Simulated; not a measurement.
# Bands, cutoff and cost in G0W0 for GaN (P6_3mc)

Aim: see how the G0W0 gap of GaN (P6_3mc) on PBE moves with empty bands and screening cutoff, and what each rung costs.

Program: an electronic-structure code. Level of theory: G0W0 on PBE, plane waves, PAW. Results are calculated unless marked as measured.

The database entry behind the starting cell has ideal inner coordinates that were not refined, so it need not match the best structure at ambient conditions.

## Step 1: The starting structure

The structure is hexagonal, space group P6_3mc (No. 186). The conventional cell has a = 3.190 Å, b = 3.190 Å, c = 5.189 Å, α = 90.00°, β = 90.00°, γ = 120.00°. Nearest to Ga lie 4 N at 1.95 Å. Nearest to N lie 4 Ga at 1.95 Å. Farther neighbours and most contacts between anions are not listed.

The cell and positions come from the Crystallography Open Database and are kept as given unless a step says otherwise. The default PAW set here is soft_1. Its files were made with PBE.

## Step 2: 48 empty bands, screening to 60 eV

Now the one-shot GW correction: screening in the RPA, then the self-energy of the levels asked for.

The input, input.yaml:

```yaml
crystal:
  lattice:
    - [3.19, 0.0, 0.0]
    - [-1.595, 2.7626210381, 0.0]
    - [0.0, 0.0, 5.189]
  atoms:
    - { symbol: Ga, position: [0.6666666667, 0.3333333333, 0.0] }
    - { symbol: Ga, position: [0.3333333333, 0.6666666667, 0.5] }
    - { symbol: "N", position: [0.6666666667, 0.3333333333, 0.375] }
    - { symbol: "N", position: [0.3333333333, 0.6666666667, 0.875] }
kpoints:
  mp_grid: { grid: [6, 6, 4] }
hamiltonian:
  xc: pbe
  pseudopotentials: { kind: paw, paw: { folder: "./paw" } }
scf:
  occupations: { method: fixed }
gw:
  n_empty_bands: 48
  ecut_chi: 60
  qp_bands: [v2, c2]
  qp_kpoints: band_edges
  screening: { model: contour_deformation }
```

Launch:

```sh
$ dft run input.yaml --threads 3 --pin off --max-ram 92160MiB --backend cuda --events-out ev --progress --plain --runs-dir out --devices 1 --max-vram 13GiB
```

Numbers of over 12 decimals in the logs are rounded to 6 here.

The program printed:

```text
GPUs: using 1 of 1 available (devices: 1).
Engine: dft, x86_64-unknown-linux-gnu
Pseudopotentials: kind: paw
Pseudopotential: Ga, paw, valence charge 13, recommended cutoff 420 eV (normal), <dir>
Pseudopotential: N, paw, valence charge 5, recommended cutoff 420 eV (normal), <dir>
Functional definition: PBE
  parameter kappa = 0.804
  parameter beta = 0.066725
  exchange = pbe_x(kappa = kappa, mu = beta*pi^2/3)
  correlation = pbe_c(beta = beta)
device memory: the entry about to start is reckoned to put 0.6 GiB on a device that reports 56.1 GiB free (of which the cap on the GPU budget leaves the run 13.0 GiB)
GPU FFT provider: cuFFT
GPU libraries: cuBLAS 13.8.2, cuFFT 12.4.0, cuSOLVER 12.3.4
Crystal: 4 atoms, lattice volume = 45.729 Å³
Basis set: ecut = 420 eV, 917 PW (Γ)
Bands: 22, of which v1, the nominal top of the filled ones, is band 18 counted from 1 (17 counted from 0)
Symmetry: 12 space group operations
Space group: P63mc (ITA 186), of the structure as read, at distance tolerance 3.6e-5 Å
k-points: 21 of 144 (time reversal used)
Non-local potential: Ga, projectors of the file, l = 0: 2, l = 1: 2, l = 2: 3, l = 3: 1
Non-local potential: N, projectors of the file, l = 0: 2, l = 1: 2, l = 2: 1
PAW form: soft (Blöchl's): semilocal exchange-correlation on the pseudo side does not see the compensation charge
PAW one-centre angular grid: Ga, 590 points (default); XC on 64 Gauss nodes
PAW one-centre angular grid: N, 110 points (default); XC on 64 Gauss nodes
Initial density: superposition of atomic densities (chi_scale 0.1, normalization cell, long waves kept (reshape's long-wave potential 0.00 eV rms))
Initial wavefunctions: pseudopotential atomic-orbital guess
GPU buffer pool allocated for 20736 grid points (all kernels)
GPU transforms: local potential and band sums: pruned to the plane-wave sphere, on 24×24×36
Functional: x = pbe(κ = 0.804, μ = 0.219515), c = pbe(β = 0.066725)
SCF iter   1: F=—  HF=-8337.203660 eV  |F-HF|=—  |Δ(HF+E_count)|=         —  Δρ=1.13e-1  dr2=5.09e0  ethr=3.10e-3  ⟨swp⟩=4.0  Hψ=1676  notcnv=0  defer=6
preconditioner: auto → Resta (q_TF=auto, 2.622 Å⁻¹)  ε∞=4.8  [insulator: Δε(μ)=2.712 eV  Ē_g=16.854 eV  n_scr=22 (ndim 8)  ℏωp=32.9 eV  f_vac=0.000  ε∞_Penn≈4.8]
SCF iter   2: F=—  HF=-8335.919140 eV  |F-HF|=—  |Δ(HF+E_count)|=    1.28e0  Δρ=4.68e-2  dr2=5.39e-1  ethr=3.10e-3  ⟨swp⟩=2.0  Hψ=1077  notcnv=0  defer=17
SCF iter   3: F=—  HF=-8335.833719 eV  |F-HF|=—  |Δ(HF+E_count)|=   8.54e-2  Δρ=1.84e-2  dr2=1.11e-1  ethr=1.50e-3  ⟨swp⟩=2.0  Hψ=674  notcnv=0  defer=40
SCF iter   4: F=—  HF=-8335.820793 eV  |F-HF|=—  |Δ(HF+E_count)|=   1.29e-2  Δρ=3.22e-3  dr2=5.86e-3  ethr=3.10e-4  ⟨swp⟩=3.0  Hψ=881  notcnv=0  defer=40
SCF iter   5: F=—  HF=-8335.819480 eV  |F-HF|=—  |Δ(HF+E_count)|=   1.31e-3  Δρ=2.80e-3  dr2=2.13e-3  ethr=1.63e-5  ⟨swp⟩=2.0  Hψ=880  notcnv=0  defer=40
SCF iter   6: F=—  HF=-8335.820879 eV  |F-HF|=—  |Δ(HF+E_count)|=   1.40e-3  Δρ=7.59e-4  dr2=2.05e-4  ethr=5.91e-6  ⟨swp⟩=2.9  Hψ=884  notcnv=0  defer=40
SCF iter   7: F=—  HF=-8335.821055 eV  |F-HF|=—  |Δ(HF+E_count)|=   1.75e-4  Δρ=1.30e-4  dr2=8.75e-6  ethr=5.70e-7  ⟨swp⟩=2.0  Hψ=857  notcnv=0  defer=38
SCF iter   8: F=—  HF=-8335.821065 eV  |F-HF|=—  |Δ(HF+E_count)|=   1.04e-5  Δρ=1.82e-5  dr2=1.24e-7  ethr=2.43e-8  ⟨swp⟩=2.0  Hψ=840  notcnv=0
SCF iter   9: F=-8335.821065 eV  HF=-8335.821065 eV  |F-HF|=3.07e-9  |Δ(HF+E_count)|=   1.97e-7  Δρ=2.62e-6  dr2=3.38e-9  ethr=2.78e-10  ⟨swp⟩=4.1  Hψ=1511  notcnv=0
SCF 1 converged in 9 iterations: F = -8335.821065 eV  dr2 = 3.38e-9
  greatest PAW one-centre occupation: 0.995 electrons in one spin orbital (limit 2), on the Ga atom at site 0 (counted from 0), in its partial waves of l = 2
device memory: the entry about to start is reckoned to put 0.7 GiB on a device that reports 56.0 GiB free (of which the cap on the GPU budget leaves the run 13.0 GiB)
NSCF: frozen V_eff on 21 k-points, pencils in batches of 32, up to order 88
the band table was solved once the SCF had ended and its energy, with any forces and stress, was formed, with the checks that follow a solve (1961 applications of the Hamiltonian). They found nothing against the state; the energy, forces and stress were not computed again (output.eigenvalues in the input reference)
device memory: the entry about to start is reckoned to put 1.5 GiB on a device that reports 56.1 GiB free (of which the cap on the GPU budget leaves the run 13.0 GiB)
NSCF: frozen V_eff on 21 k-points
G₀W₀ screening: q 1/21
[... further progress lines ...]
SCF converged after 9 iterations
Free energy (F): -8335.821065 eV
Harris-Foulkes:  -8335.821065 eV  (|F-HF|=3.07e-9)
Internal energy: -8335.821065 eV  (E = F + TS)
E sigma→0 (E₀):  -8335.821065 eV
Fermi energy:    9.680356 eV
--- Per-component energies (eV) ---
  E_band       = -10.870753
  E_kinetic    = 481.924142
  E_local      = -2834.648956  (includes V_loc(G=0)·N_el)
  E_nonlocal   = -109.339116
  E_hartree    = 1792.821324
  E_xc         = -244.713228
  E_vxc        = -261.990450  (∫ρ·V_xc dr)
  E_paw        = -4249.358194  (= ΣΔE_a)
  E_vpaw       = -872.461541  (= ΣTr[D̂ρ^β])
  E_aug_tail   = 0.001510  (compensation charges beyond the density's cutoff)
  E_ewald      = -3172.508547
  E_smearing   = -0.000000  (= −TS)
  E_closure    = -0.000000  (closes the sum)
  Σ components = -8335.821065   (vs F -8335.821065, Δ=0.00e0)
--- Band table (eV; the first three rows and the last of 21) ---
  k-point 0: bands = [... 14 lower, 8.6362, 9.6161, 9.6804, 9.6804, 11.5708, 13.9224, 18.8640, 19.5628]
  k-point 1: bands = [... 14 lower, 8.7826, 8.7826, 9.5208, 9.5208, 12.7681, 14.0264, 18.4765, 19.2403]
  k-point 2: bands = [... 14 lower, 9.1450, 9.1450, 9.1450, 9.1450, 13.9058, 13.9058, 18.1603, 18.1603]
  k-point 20: bands = [... 14 lower, 5.5091, 5.5091, 8.1880, 8.1880, 16.0948, 16.0948, 16.9773, 16.9773]
--- G₀W₀: contour deformation, 6 samples at zero and on the imaginary axis and 2 off it, 144 q-points, 48 empty bands' worth ---
  eigenvalues of the whole cell's RPA ε∞ on this k-mesh (on a slab, of 1 + 4πα/V) = 6.1243, 6.1243, 6.1259; static W/v taken at q = 0 is 0.163272
  bands read: the sum over 66 bands ends inside a degenerate multiplet in 1 slot, whose members it reads at an even weight; the widest, k=1: bands 66 to 67 (counted from 1) at 1/2 each
  gw.qp_kpoints: band_edges: 15 of 21 stored k-points solved, in 1 pass; an edge of the gap read off the rows below is read off those points alone
    valence top: of the k-points left out ik 12 came nearest to being solved in a further pass, in band 18 (counted from 1, as in the quasiparticle table): it holds the edge there only if its correction is more favourable than any solved in that band by at least 0.924 eV; those differ by 0.402 eV
    conduction bottom: of the k-points left out ik 12 came nearest to being solved in a further pass, in band 19 (counted from 1, as in the quasiparticle table): it holds the edge there only if its correction is more favourable than any solved in that band by at least 2.582 eV; those differ by 0.760 eV
  `?` marks the rows in doubt; gw_qp.tsv's column doubts and the gw_qp event give each row's grounds
    ik  band        ε_KS         Σx   Σc(E_QP)       V_xc       Z   E_QP_lin       E_QP  E_QP is
     0    17      9.6804   -23.8574     3.5071   -20.2303  0.7762     9.5602     9.5604  root
     0    18      9.6804   -23.8574     3.5071   -20.2303  0.7762     9.5602     9.5604  root
     0    19     11.5708   -11.5392    -3.3743   -15.7696  0.8108    12.4362    12.4268  root
     0    20     13.9224   -10.1834    -4.0616   -15.2907  0.8132    14.9857    14.9682  root
     1    17      9.5208   -23.7219     3.5482   -20.0301  0.7756     9.3769     9.3771  root
     1    18      9.5208   -23.7219     3.5482   -20.0301  0.7756     9.3769     9.3771  root
     1    19     12.7681   -12.2078    -3.2902   -16.4935  0.8011    13.7780    13.7637  root
     1    20     14.0264   -10.1639    -4.0781   -15.3102  0.8104    15.1134    15.0946  root
     2    17      9.1450   -23.3824     3.6290   -19.5598  0.7742     8.9509     8.9515  root
     2    18      9.1450   -23.3824     3.6290   -19.5598  0.7742     8.9509     8.9515  root
     2    19     13.9058   -10.8618    -3.9210   -15.8898  0.8012    15.0338    15.0128  root
     2    20     13.9058   -10.8618    -3.9210   -15.8898  0.8012    15.0338    15.0128  root
     3    17      9.3300   -23.3912     3.5238   -19.7130  0.7755     9.1753     9.1756  root
     3    18      9.4436   -23.6151     3.5625   -19.9047  0.7753     9.2953     9.2956  root
     3    19     13.0969   -12.0173    -3.3880   -16.4422  0.7998    14.1500    14.1338  root
     3    20     15.1989   -10.4547    -4.2363   -15.9035  0.8025    16.4397    16.4114  root
     4    17      8.9650   -23.1214     3.6015   -19.2977  0.7739     8.7421     8.7428  root
     4    18      9.2329   -23.4182     3.6011   -19.6353  0.7745     9.0507     9.0511  root
     4    19     13.6732   -11.5240    -3.6289   -16.2315  0.7976    14.7710    14.7518  root
     4    20     15.2655   -10.4352    -4.2838   -15.9503  0.7986    16.5271    16.4968  root
     5    17      8.7527   -22.9767     3.6865   -19.0416  0.7725     8.5032     8.5041  root
     5    18      8.7527   -22.9767     3.6865   -19.0416  0.7725     8.5032     8.5041  root
     5    19     14.8083   -10.7581    -4.1123   -16.0483  0.7927    16.0133    15.9862  root
     5    20     14.8083   -10.7581    -4.1123   -16.0483  0.7927    16.0133    15.9862  root
[...]
17    20     15.0991    -9.5134    -4.0996   -14.4891  0.8069    15.9877    15.9752  root
    18    17      6.6785   -21.3906     4.0137   -16.8760  0.7580     6.1726     6.1776  root
    18    18      6.9933   -21.7058     3.9888   -17.1947  0.7613     6.4658     6.4710  root
    18    19     14.8085    -7.4426    -3.9801   -11.8406  0.8198    15.2288    15.2264  root
    18    20     17.4614   -11.2866    -4.9729   -17.9138  0.7710    19.2168    19.1156  root ?
    20    17      8.1880   -22.2764     3.7768   -18.2403  0.7693     7.9277     7.9287  root
    20    18      8.1880   -22.2764     3.7768   -18.2403  0.7693     7.9277     7.9287  root
    20    19     16.0948    -9.5392    -4.4100   -14.9797  0.8070    17.1451    17.1253  root
    20    20     16.0948    -9.5392    -4.4100   -14.9797  0.8070    17.1451    17.1253  root
```

It took 16 s on 1 × NVIDIA H100 80GB HBM3 (shared by 6 runs) with 3 threads of AMD EPYC 7R13 (Zen 3), shared host; peak memory 0.99 GiB.

The column dr2 measures how far the density is from self-consistency, as an energy; F and HF (Harris–Foulkes) agree once it is small.

This step gave:

```yaml
bands_summed: 66
rpa_eps_infinity_on_this_mesh_eigenvalues: 6.124, 6.124, 6.126
plane_waves_in_the_screening_matrix: 43
q_points_in_the_mesh: 144
g0w0_gap_on_the_mesh: 2.866 eV
k_of_the_valence_top: 0, 0, 0
k_of_the_conduction_bottom: 0, 0, 0
starting_gap_on_the_mesh: 1.890 eV
z_at_the_valence_top: 0.7762
z_at_the_conduction_bottom: 0.8108
least_direct_g0w0_gap_on_the_computed_points: 2.866 eV
```

The gap on the mesh goes from 1.89 eV to 2.87 eV, a correction of +0.98 eV. Between the two edge states, bare exchange in place of the xc potential would open the gap by 7.86 eV, and correlation takes back 6.88 eV.

## Step 3: 136 empty bands, screening to 120 eV

Bands and screening cutoff are moved together, since each hides the error of the other.

Changes to input.yaml since step 2:

```diff
@@ -18,4 +18,4 @@
 gw:
-  n_empty_bands: 48
-  ecut_chi: 60
+  n_empty_bands: 136
+  ecut_chi: 120
   qp_bands: [v2, c2]
```

The program printed:

```text
GPUs: using 1 of 1 available (devices: 1).
[...]
GPU FFT provider: cuFFT
GPU libraries: cuBLAS 13.8.2, cuFFT 12.4.0, cuSOLVER 12.3.4
Crystal: 4 atoms, lattice volume = 45.729 Å³
Basis set: ecut = 420 eV, 917 PW (Γ)
Bands: 22, of which v1, the nominal top of the filled ones, is band 18 counted from 1 (17 counted from 0)
Symmetry: 12 space group operations
[...]
k-points: 21 of 144 (time reversal used)
[...]
GPU buffer pool allocated for 20736 grid points (all kernels)
[...]
SCF iter   1: F=—  HF=-8337.203660 eV  |F-HF|=—  |Δ(HF+E_count)|=         —  Δρ=1.13e-1  dr2=5.09e0  ethr=3.10e-3  ⟨swp⟩=4.0  Hψ=1676  notcnv=0  defer=6
[...]
SCF iter   9: F=-8335.821065 eV  HF=-8335.821065 eV  |F-HF|=3.07e-9  |Δ(HF+E_count)|=   1.97e-7  Δρ=2.62e-6  dr2=3.38e-9  ethr=2.78e-10  ⟨swp⟩=4.1  Hψ=1511  notcnv=0
SCF 1 converged in 9 iterations: F = -8335.821065 eV  dr2 = 3.38e-9
[...]
NSCF: frozen V_eff on 21 k-points, pencils in batches of 32, up to order 88
[...]
NSCF: frozen V_eff on 21 k-points
G₀W₀ screening: q 1/21
[... further progress lines ...]
SCF converged after 9 iterations
Free energy (F): -8335.821065 eV
[...]
Internal energy: -8335.821065 eV  (E = F + TS)
E sigma→0 (E₀):  -8335.821065 eV
Fermi energy:    9.680356 eV
[...]
--- Band table (eV; the first three rows and the last of 21) ---
  k-point 0: bands = [... 14 lower, 8.6362, 9.6161, 9.6804, 9.6804, 11.5708, 13.9224, 18.8640, 19.5628]
  k-point 1: bands = [... 14 lower, 8.7826, 8.7826, 9.5208, 9.5208, 12.7681, 14.0264, 18.4765, 19.2403]
  k-point 2: bands = [... 14 lower, 9.1450, 9.1450, 9.1450, 9.1450, 13.9058, 13.9058, 18.1603, 18.1603]
  k-point 20: bands = [... 14 lower, 5.5091, 5.5091, 8.1880, 8.1880, 16.0948, 16.0948, 16.9773, 16.9773]
[...]
0    17      9.6804   -23.8574     3.1132   -20.2303  0.7706     9.1628     9.1665  root
     0    18      9.6804   -23.8574     3.1132   -20.2303  0.7706     9.1628     9.1665  root
     0    19     11.5708   -11.5392    -3.6230   -15.7696  0.8050    12.1822    12.1782  root
     0    20     13.9224   -10.1834    -4.3919   -15.2907  0.8105    14.6448    14.6379  root
     1    17      9.5208   -23.7219     3.1573   -20.0301  0.7702     8.9823     8.9863  root
     1    18      9.5208   -23.7219     3.1573   -20.0301  0.7702     8.9823     8.9863  root
     1    19     12.7681   -12.2078    -3.6156   -16.4935  0.7958    13.4437    13.4382  root
     1    20     14.0264   -10.1639    -4.4148   -15.3102  0.8074    14.7652    14.7578  root
[...]
20    17      8.1880   -22.2764     3.3903   -18.2403  0.7653     7.5354     7.5422  root
    20    18      8.1880   -22.2764     3.3903   -18.2403  0.7653     7.5354     7.5422  root
    20    19     16.0948    -9.5392    -4.7383   -14.9797  0.8052    16.8050    16.7970  root
    20    20     16.0948    -9.5392    -4.7383   -14.9797  0.8052    16.8050    16.7970  root
```

It took 19 s on 1 × NVIDIA H100 80GB HBM3 (shared by 6 runs) with 3 threads; peak memory 1.2 GiB; 13 s of CPU time.

This step gave:

```yaml
bands_summed: 154
rpa_eps_infinity_on_this_mesh_eigenvalues: 5.991, 6.035, 6.035
plane_waves_in_the_screening_matrix: 135
q_points_in_the_mesh: 144
g0w0_gap_on_the_mesh: 3.012 eV
k_of_the_valence_top: 0, 0, 0
k_of_the_conduction_bottom: 0, 0, 0
starting_gap_on_the_mesh: 1.890 eV
z_at_the_valence_top: 0.7706
z_at_the_conduction_bottom: 0.8050
least_direct_g0w0_gap_on_the_computed_points: 3.012 eV
```

Against the run with 6×6×4 mesh, 48 empty bands, screening to 60 eV, the gap moves by +0.15 eV.

## Step 4: 293 empty bands, screening to 200 eV

Changes to input.yaml since step 3:

```diff
@@ -18,4 +18,4 @@
 gw:
-  n_empty_bands: 136
-  ecut_chi: 120
+  n_empty_bands: 293
+  ecut_chi: 200.0
   qp_bands: [v2, c2]
```

The program printed:

```text
GPUs: using 1 of 1 available (devices: 1).
[...]
GPU FFT provider: cuFFT
GPU libraries: cuBLAS 13.8.2, cuFFT 12.4.0, cuSOLVER 12.3.4
Crystal: 4 atoms, lattice volume = 45.729 Å³
Basis set: ecut = 420 eV, 917 PW (Γ)
Bands: 22, of which v1, the nominal top of the filled ones, is band 18 counted from 1 (17 counted from 0)
Symmetry: 12 space group operations
[...]
k-points: 21 of 144 (time reversal used)
[...]
1    20     14.0264   -10.1639    -4.6092   -15.3102  0.8063    14.5670    14.5634  root
[...]
20    17      8.1880   -22.2764     3.1586   -18.2403  0.7629     7.2970     7.3105  root
    20    18      8.1880   -22.2764     3.1586   -18.2403  0.7629     7.2970     7.3105  root
    20    19     16.0948    -9.5392    -4.9027   -14.9797  0.8043    16.6370    16.6327  root
    20    20     16.0948    -9.5392    -4.9027   -14.9797  0.8043    16.6370    16.6327  root
[key lines of the parts left out:]
SCF converged after 9 iterations
Free energy (F): -8335.821065 eV
Fermi energy:    9.680356 eV
```

Wall time 37 s (1 × NVIDIA H100 80GB HBM3 (shared by 6 runs) with 3 threads); peak memory 1.5 GiB; 25 s of CPU time.

This step gave:

- bands summed: 311
- RPA ε∞ on this mesh (eigenvalues): 5.962, 5.997, 5.997
- plane waves in the screening matrix: 311
- G0W0 gap on the mesh: 3.048 eV
- k of the valence top: 0, 0, 0
- k of the conduction bottom: 0, 0, 0
- starting gap on the mesh: 1.890 eV
- least direct G0W0 gap on the computed points: 3.048 eV

Against the run with 6×6×4 mesh, 136 empty bands, screening to 120 eV, the gap moves by +0.04 eV.

## Step 5: Changing the k mesh: 6×6×2 mesh, 136 empty bands, screening to 120 eV

A second mesh at equal bands and cutoff isolates the sampling error. Bands and cutoff differ from the step before, so it is read against an earlier run that matches them.

Changes to input.yaml since step 4:

```diff
@@ -11,3 +11,3 @@
 kpoints:
-  mp_grid: { grid: [6, 6, 4] }
+  mp_grid: { grid: [6, 6, 2] }
 hamiltonian:
@@ -18,4 +18,4 @@
 gw:
-  n_empty_bands: 293
-  ecut_chi: 200.0
+  n_empty_bands: 136
+  ecut_chi: 120
   qp_bands: [v2, c2]
```

The program printed:

```text
GPUs: using 1 of 1 available (devices: 1).
[...]
GPU FFT provider: cuFFT
GPU libraries: cuBLAS 13.8.2, cuFFT 12.4.0, cuSOLVER 12.3.4
Crystal: 4 atoms, lattice volume = 45.729 Å³
Basis set: ecut = 420 eV, 917 PW (Γ)
Bands: 22, of which v1, the nominal top of the filled ones, is band 18 counted from 1 (17 counted from 0)
Symmetry: 12 space group operations
[...]
k-points: 14 of 72
[...]
1    20     13.9053   -10.8781    -4.2738   -15.8900  0.7925    14.6534    14.6433  root
[...]
13    17      8.1876   -22.3440     3.4683   -18.2410  0.7592     7.5446     7.5529  root
    13    18      8.1876   -22.3440     3.4683   -18.2410  0.7592     7.5446     7.5529  root
    13    19     16.0951    -9.4770    -4.8202   -14.9799  0.7976    16.7882    16.7778  root
    13    20     16.0951    -9.4770    -4.8202   -14.9799  0.7976    16.7882    16.7778  root
[key lines of the parts left out:]
SCF converged after 9 iterations
Free energy (F): -8335.820674 eV
Fermi energy:    9.678907 eV
```

Run time: 17 s. Hardware: 1 × NVIDIA H100 80GB HBM3 (shared by 6 runs) with 3 threads; peak memory 1.1 GiB; 8.4 s of CPU time.

This step gave:

| Item | Value |
| --- | --- |
| bands summed | 154 |
| RPA ε∞ on this mesh (eigenvalues) | 6.463, 6.463, 6.567 |
| plane waves in the screening matrix | 135 |
| G0W0 gap on the mesh | 2.976 eV |
| k of the valence top | 0, 0, 0 |
| k of the conduction bottom | 0, 0, 0 |
| starting gap on the mesh | 1.891 eV |
| least direct G0W0 gap on the computed points | 2.976 eV |

Against the run with 6×6×4 mesh, 136 empty bands, screening to 120 eV, the gap moves by −0.04 eV.

(Part 1 of 2 ends here.)

[Paths, hosts, dates, memory and timing lines, banners, echoed tables and standing remarks are left out of the program output.]

[Logs are printed without paths, hosts, clocks, repeated set-up lines and the standing remarks that a program may print on its own settings, such as how far it seeks lower states.]

[Runs of the session that timed out or met a known fault of the program may be left out.]

[Cells called generated may have been cut or substituted from an entry of the Crystallography Open Database or the Materials Project.]

[Hosts, paths, dates, database ids (printed as entryN), source tags and the programs' standing remarks are cut or masked in the printed files.]
